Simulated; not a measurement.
# Al2O3 (R-3c): V_Al-V_O, q = +1, part 2 of 2

How does the lattice of Al2O3 (R-3c) respond to V_Al-V_O at charge +1, and which states lie at the filling edge? The model is a cell of 80 host atoms with 1 Al and 1 O taken out.

Plane-wave PAW DFT, PBEsol; relaxation and single points of a defect supercell at fixed charge in a uniform background.

So far: Set-up; Relaxation, PBEsol.

### 3. Levels and charges at this geometry

Level of this step: plane-wave PAW DFT, PBEsol; single point of a charged defect supercell on the structure relaxed with PBEsol; PAW set soft_1.

Defect states can disperse in a cell of this size, so the energy is taken again at a 2×2×2 shifted mesh, on the relaxed structure. This run also reports how far each state near the gap is spread, and the spin density at the nuclei.

The sampling is now a 2×2×2 shifted mesh.

qp1_M2.point/input.yaml reads:

```yaml
crystal:
  checkpoint: "../qp1_M2.relax.run"
  host: checkpoint
total_charge: 1
basis:
  ecutwfc: 420
  xc_grid: 2
hamiltonian:
  xc: pbesol
  pseudopotentials: { kind: paw, paw: { folder: soft_1 }, xc_functional: pbe }
kpoints:
  mp_grid: { grid: [2, 2, 2], shift: [0.5, 0.5, 0.5] }
magnetization:
  spin_polarized: true
  initial_magnetization: 2
  spin_locking: { lock_magnetization: hard }
scf:
  occupations: { method: fermi_dirac, width: 0.01 }
  max_iter: 80
output:
  forces: true
  eigenvalues: true
  charged_corrections:
    epsilon: [3.29, 3.29, 3.26]
    static_epsilon: [9.66, 9.66, 11.75]
    defect_position: [0.525512, 0.35197, 0.449054]
  eigenstates: { localisation: true }
  populations: true
  efg: {}
checkpoint:
  read: "../qp1_M2.relax.run"
  write: "../qp1_M2.point.run"
  compress: false
  write_wavefunctions: false
  write_every: 100000
```

Run with:

```console
$ dft run input.yaml --threads 4 --pin off --max-ram 7536MiB --backend cpu --events-out ev --progress --plain --runs-dir out
```

Numbers of over 12 decimals in the logs are rounded to 6 here.

Output:

```text
[...]
crystal.checkpoint: the structure is that of <dir>, a `relax` run, at its step 7: its result, under pbesol at a charge of 1 e; 78 atoms read, 0 with a starting moment; crystal.structure_sha256 for this input is
[...]
Crystal: 78 atoms, lattice volume = 684.717 Å³
Basis set: ecut = 420 eV, 13355 PW (Γ), exchange–correlation on 144×144×144 points (8 copies of the dense FFT grid, shifted against one another)
Bands: 266, of which v1, the nominal top of the filled ones, is band 187 counted from 1 (186 counted from 0)
Symmetry: 1 space group operations
[...]
k-points: 4 of 8 (time reversal used)
[...]
Stability of the state it starts from, as read at its close in the collinear treatment: not read negative (Ritz values of 1 − χ₀K, real part plus size of imaginary part, from 1.0 to 1.0, by its mixing steps under no symmetry); [...]
Starting moments: Σ|m| = 2 μB on 78 of 78 sites; this step starts from the density that it was given
[...]
iter 1 solved again at ethr=5.94e-6 eV; its pass at ethr=3.10e-3 eV (dr2=2.22e-2 eV) is discarded
SCF iter   1: F=—  HF=-42743.413916 eV  |F-HF|=—  |Δ(HF+E_count)|=         —  Δρ=1.86e-3 (↑2.40e-4 ↓1.86e-3)  dr2=2.22e-2  dr2_m=5.46e-3  M=2.000 μB ∫|m|=2.146 μB  β_m=0.30  ethr=5.94e-6  ⟨swp⟩=12.4  Hψ=16115  notcnv=0  defer=41
[...]
spin=Collinear: Kerker preconditioning applied to the charge; magnetization (m = ρ↑ − ρ↓) channel mixes plain (no charge-response kernel on spin).
SCF iter   2: F=—  HF=-42743.413910 eV  |F-HF|=—  |Δ(HF+E_count)|=   6.14e-6  Δρ=2.03e-3 (↑2.45e-4 ↓2.03e-3)  dr2=3.02e-2  dr2_m=6.16e-3  M=2.000 μB ∫|m|=2.147 μB  β_m=0.28  ethr=5.93e-6  ⟨swp⟩=2.0  Hψ=2603  notcnv=0  defer=55
[...]
SCF iter  17: F=-42743.413344 eV  HF=-42743.413344 eV  |F-HF|=4.02e-9  |Δ(HF+E_count)|=   2.20e-9  Δρ=7.69e-7 (↑1.08e-7 ↓7.69e-7)  dr2=5.81e-9  dr2_m=9.25e-10  M=2.000 μB ∫|m|=2.145 μB  ethr=4.52e-12  ⟨swp⟩=2.6  Hψ=3427  notcnv=0
SCF 1 converged in 17 iterations: F = -42743.413344 eV  dr2 = 5.81e-9
[...]
SCF converged after 17 iterations
[...]
Magnetization: 2.0000 μB (188.0000 up, 186.0000 down)
Absolute magnetization: 2.1460 μB (∫|ρ↑−ρ↓|, with the PAW one-centre terms)
[...]
Per-site moments (μB) at R_I (Å): [(-0.00146593, 0.770562), (-9.785217908528546e-5, 0.761853), (2.866936191652445e-5, 0.758461), [... 75 left out ...]
Free energy (F): -42743.413344 eV
[...]
Internal energy: -42743.409200 eV  (E = F + TS)
E sigma→0 (E₀):  -42743.411272 eV
Entropy (-TS):   -0.004144 eV (-0.053 meV/atom)
Fermi energy:    7.419194 (↑ 9.399646, ↓ 7.419194) eV
[...]
--- Forces (eV/Å), atoms counted from 1 ---
  atom   1  Al    -0.04720097    -0.04162475     0.00213883
  atom   2  Al    -0.01727960     0.01010019    -0.00807754
  [... 12 atoms left out ...]
  atom  15  O     -0.01117520     0.00777112     0.00624166
  [... 1 atom left out ...]
  atom  17  O     -0.04938016     0.00127589     0.03031224
  [... 1 atom left out ...]
  atom  19  O     -0.02943492    -0.07287693    -0.04813601
  [... 5 atoms left out ...]
  atom  25  O      0.08274235     0.03877705    -0.08262320
  [... 14 atoms left out ...]
  atom  40  Al     0.01229861    -0.02475679    -0.01925694
  [... 5 atoms left out ...]
  atom  46  O      0.01175314     0.04719306     0.07978239
  [... 1 atom left out ...]
  atom  48  O     -0.03219716     0.01215974    -0.00171882
  [... 2 atoms left out ...]
  atom  51  Al     0.03645807    -0.01809415     0.02786720
  atom  52  Al     0.01835749    -0.00065977    -0.01465244
  [... 2 atoms left out ...]
  atom  55  O     -0.01699642    -0.01001719    -0.00216690
  [... 23 atoms left out ...]
  max |Σ_I F_I| component: 1.14e-5 eV/Å
--- PAW observables at the nuclei: V_zz in 10²¹ V/m², potentials from the cell's mean, atoms counted from 1 ---
  [... 28 lines on atoms farther from the defect left out ...]
  atom  15  O  V_zz =    -4.234247   η = 0.4226   by run symmetry: allowed
            electrostatic potential = -624.037982 V   contact ρ = 2145.042005 e/Å³   contact ρ_s (e/Å³): all electrons -0.012562, valence -0.010891
  [... 2 lines on atoms farther from the defect left out ...]
  atom  17  O  V_zz =    -3.213556   η = 0.7541   by run symmetry: allowed
[...]
atom  19  O  V_zz =    +6.997160   η = 0.5551   by run symmetry: allowed
[...]
atom  25  O  V_zz =    +7.556899   η = 0.5667   by run symmetry: allowed
[...]
atom  40  Al V_zz =    +3.239404   η = 0.1722   by run symmetry: allowed
[...]
atom  46  O  V_zz =    +1.240631   η = 0.5100   by run symmetry: allowed
[...]
atom  48  O  V_zz =    -3.144280   η = 0.7234   by run symmetry: allowed
[...]
atom  51  Al V_zz =    +2.440646   η = 0.4210   by run symmetry: allowed
[...]
atom  52  Al V_zz =    +1.875288   η = 0.6114   by run symmetry: allowed
[...]
atom  55  O  V_zz =    -3.006005   η = 0.8297   by run symmetry: allowed
[...]
F Makov-Payne    = n/a  (the rows are of the electrons' constant alone; dft place-levels tells what screens the charge)
[...]
--- Band table (eV; the first three rows and the last of 8) ---
[...]
[... further k-points left out ...]
--- Löwdin populations: 78 sites ---
  site symbol       q [e]    m [muB]
     0     Al      1.7384    -0.0101
     1     Al      1.7387    -0.0009
  [... 12 atoms left out ...]
    14      O      6.7547     0.0012
  [... 1 atom left out ...]
    16      O      6.7386     0.1431
  [... 1 atom left out ...]
    18      O      6.6271     0.3967
  [... 5 atoms left out ...]
    24      O      6.6206     0.4112
  [... 14 atoms left out ...]
    39     Al      1.6972    -0.0009
  [... 5 atoms left out ...]
    45      O      6.7265     0.1864
  [... 1 atom left out ...]
    47      O      6.7655     0.0036
  [... 2 atoms left out ...]
    50     Al      1.6901    -0.0041
    51     Al      1.7077    -0.0006
  [... 2 atoms left out ...]
    54      O      6.7645     0.0142
  [... 23 atoms left out ...]
  spilling = 0.007824 (of n_electrons = 374.000000)
```

Run time: 2.7 min. Hardware: 4 threads of Arm Neoverse V2, shared host; peak memory 3.8 GiB.

The column dr2 measures how far the density is from self-consistency, as an energy; F and HF (Harris–Foulkes) agree once it is small.

Under PBEsol at a 2×2×2 shifted mesh the largest force component on this structure is 0.08 eV/Å.

States next to the filling edge at the first k-point, on the run's own zero (eigenstates.tsv). The participation number counts the atoms that a state is spread over, of 78; bands count from 0.

```
spin  band  energy (eV)  occupation  participation  largest share on  share
down   180        6.887        1.00           31.8               O65   0.07
down   181        6.970        1.00           36.0                O9   0.06
down   182        7.011        1.00           27.6                O9   0.12
down   183        7.103        1.00           17.1               O25   0.14
down   184        7.358        1.00            8.6               O17   0.29
down   185        7.409        0.73            8.1               O46   0.28
down   186        7.439        0.12            7.4               O24   0.32
down   187        7.646        0.00            6.1               O25   0.27
down   188       11.625        0.00           10.3              Al40   0.23
down   189       13.794        0.00           71.9              Al40   0.03
down   190       14.925        0.00           36.9              Al51   0.09
  up   182        6.875        1.00           29.9               O65   0.07
  up   183        6.921        1.00           24.1                O9   0.11
  up   184        6.994        1.00           37.6                O5   0.06
  up   185        7.014        1.00           26.6                O9   0.10
  up   186        7.109        1.00           13.6               O17   0.18
  up   187        7.178        1.00            8.2               O17   0.28
  up   188       11.615        0.00           10.3              Al40   0.23
  up   189       13.775        0.00           72.0              Al40   0.03
  up   190       14.907        0.00           38.7              Al51   0.09
  up   191       15.171        0.00           18.0              Al40   0.16
  up   192       15.733        0.00           26.7              Al52   0.12
```

Valence electrons by atom (Löwdin), nearest atoms first, with the excess over far atoms of the same element, which can also hold differences between inequivalent host sites (the log counts sites from 0):

| atom | distance from the centre (Å) | electrons | excess |
| --- | --- | --- | --- |
| O17 | 2.24 | 6.739 | -0.025 |
| O46 | 2.27 | 6.726 | -0.037 |
| Al51 | 2.36 | 1.690 | -0.046 |
| O25 | 2.40 | 6.621 | -0.143 |
| O19 | 2.40 | 6.627 | -0.137 |
| O15 | 2.66 | 6.755 | -0.009 |
| Al40 | 2.71 | 1.697 | -0.039 |
| Al52 | 2.86 | 1.708 | -0.029 |

The largest moments in the atoms' spheres: O25 0.33, O19 0.31, O24 0.26, O46 0.15, O17 0.11, O77 0.09 μB.

Isotropic hyperfine couplings from the contact spin densities (Fermi contact term with core polarisation, no dipolar part), the largest:

```
atom  isotope  distance from the centre (Å)  contact spin density (e/Å³)  A (MHz)
 O19      17O                          2.40                        0.256    -11.5
 O25      17O                          2.40                        0.244    -11.0
Al32     27Al                          3.53                       -0.117    -10.1
Al61     27Al                          2.97                       -0.102     -8.8
 Al1     27Al                          3.03                      -0.0823     -7.1
Al62     27Al                          3.43                      -0.0782     -6.8
Al23     27Al                          4.39                      -0.0775     -6.7
Al20     27Al                          3.75                      -0.0753     -6.5
Al33     27Al                          3.91                      -0.0739     -6.4
Al10     27Al                          3.07                      -0.0706     -6.1
```

From the caveats of place-levels on the PBEsol run of this state at a 2×2×2 shifted mesh, each cut to its opening words:

- charge +1 (2 μB): it parts from the run at its places by a charge that spreads by about 2 Å along one vector (1.4 Å or more is wide), by its potential at epsilon [3.29, 3.29, [...]
- charge +1 (2 μB): its displacements don't fall off away from the defect: farther atoms stand 0.028 Å off the host's places

### 4. Summary of results

- charge: +1
- total moment: 2.00 μB, locked in the input
- energy gained in the first finished relaxation of this state as set up: 4.89 eV, from the randomly displaced start
- largest displacement from the ideal sites: 0.26 Å
- atoms nearest to the centre: O 2.24, O 2.27, Al 2.36, O 2.40, O 2.40, O 2.66, Al 2.71 Å
- correction by place-levels, image charge and alignment (PBEsol): -0.26 eV
- states at the filling edge: filled in part
- largest moment in an atom's sphere: 0.33 μB on O25; 1 other comes within a tenth of that

What this shows: At charge +1 the cell relaxes by 4.89 eV from its start (a figure that depends in part on that start) in its first finished relaxation; after the last one (PBEsol) atoms stand up to 0.26 Å from the ideal sites. place-levels (PBEsol) holds charge +1 at 2 μB (lowest) and 0 μB (0.18 eV over the lowest), and puts (+1/0) at 0.28 eV above the valence top, with a gap of 6.04 eV. The energy fell by 4.886 eV from the randomly displaced start; against the sites as typed, Al40 ends farthest off, by 0.26 Å, once the mean shift is taken out. Against a neutral run at the same places, place-levels reads the difference in charge as wide (1.98 Å where it is widest against the cell, wide from 1.36 Å); the carrier so read can be that of either run. Under PBEsol at a 2×2×2 shifted mesh, some levels at the filling edge are filled in part, under a smearing of 0.01 eV. Limits: PBEsol makes the gap too small and tends to spread out bound carriers.

[Logs are printed without paths, hosts, clocks, repeated set-up lines and the standing remarks that a program may print on its own settings, such as how far it seeks lower states.]

[Hosts, paths, dates, database ids (printed as entryN), source tags and the programs' standing remarks are cut or masked in the printed files.]

[A defect's name tells the site on which it was built; relaxed atoms can leave that site.]

[For some hosts the program warned that the k-mesh of the response run may be too coarse for force constants and the static dielectric constant; such warnings are not shown here.]
